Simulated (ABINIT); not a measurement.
Two runs on AlAs (F-43m).

```cif
data_structure
_symmetry_space_group_name_H-M 'P 1'
_symmetry_Int_Tables_number 1
_cell_length_a 4.0028
_cell_length_b 4.0028
_cell_length_c 4.0028
_cell_angle_alpha 60.000
_cell_angle_beta 60.000
_cell_angle_gamma 60.000
_cell_volume 45.35
loop_
_atom_site_label
_atom_site_type_symbol
_atom_site_fract_x
_atom_site_fract_y
_atom_site_fract_z
_atom_site_occupancy
Al1 Al 0.00000 0.00000 0.00000 1
As2 As 0.25000 0.25000 0.25000 1
```

The cell and positions come from the Crystallography Open Database and are kept as given unless a step says otherwise.

The first (ABINIT, G0W0 on LDA, norm-conserving files, 4×4×4 mesh, 39 bands, screening to 106.1 eV, Godby-Needs plasmon pole) moved the gap on the mesh from 1.35 eV to 2.20 eV.

Q: What gap does the second give (ABINIT, evGW0 on LDA, norm-conserving files, 4×4×4 mesh, 39 bands, screening to 106.1 eV, Godby-Needs plasmon pole, carried to self-consistency)?

2.32 eV, that is +0.12 eV from the first. Updating the levels in G widens the gap a little.

The 4×4×4 mesh is coarse for this cell, which bears on the long-range parts of exchange and screening.

The norm-conserving file of at least one element keeps a d shell over frozen s and p shells of the same row. Exchange with those shells is missing from the self-energy, an error of 0.3 to 0.9 eV in cases checked, whose sign depends on which edge lies on those atoms.

Wall times in the study that this comes from, which may hold more runs than are used here (ABINIT, LDA, AlAs, 2 atoms, cutoff 34 Ha), all on 4 MPI ranks of Arm Neoverse V2, shared host:

| run | k-mesh | bands | screening cutoff | frequencies | runs | wall time |
| --- | --- | --- | --- | --- | --- | --- |
| SCF | 6×6×6 | – | – | – | 1 | 7 s |
| states at fixed density | 4×4×4 | 43 | – | – | 1 | 9.2 s |
| screening | 4×4×4 | 39 | 3.9 Ha | plasmon pole | 1 | 5.9 s |
| G0W0 self-energy | 4×4×4 | 39 | 3.9 Ha | plasmon pole | 1 | 3.2 s |
| evGW0 self-energy, one cycle | 4×4×4 | 39 | 3.9 Ha | plasmon pole | 4 | 20 s each |

Each time is that of one step. Some steps read the files of earlier runs, which need not all be listed here.

[Paths, hosts, dates, memory and timing lines, banners, echoed tables and standing remarks are left out of the program output.]

[Logs are printed without paths, hosts, clocks, repeated set-up lines and the standing remarks that a program may print on its own settings, such as how far it seeks lower states.]

[Runs of the session that timed out or met a known fault of the program may be left out.]

[Hosts, paths, dates, database ids (printed as entryN), source tags and the programs' standing remarks are cut or masked in the printed files.]

[G0W0 gaps are taken among the corrected bands and points alone; a level outside them can change the order at an edge.]

[Where the unnamed code stands beside ABINIT at settings called matched, ABINIT's density can come from a denser mesh and the files from another edition; pairs whose starting gaps differed by over 0.03 eV were left out, so agreement reads better than it is.]
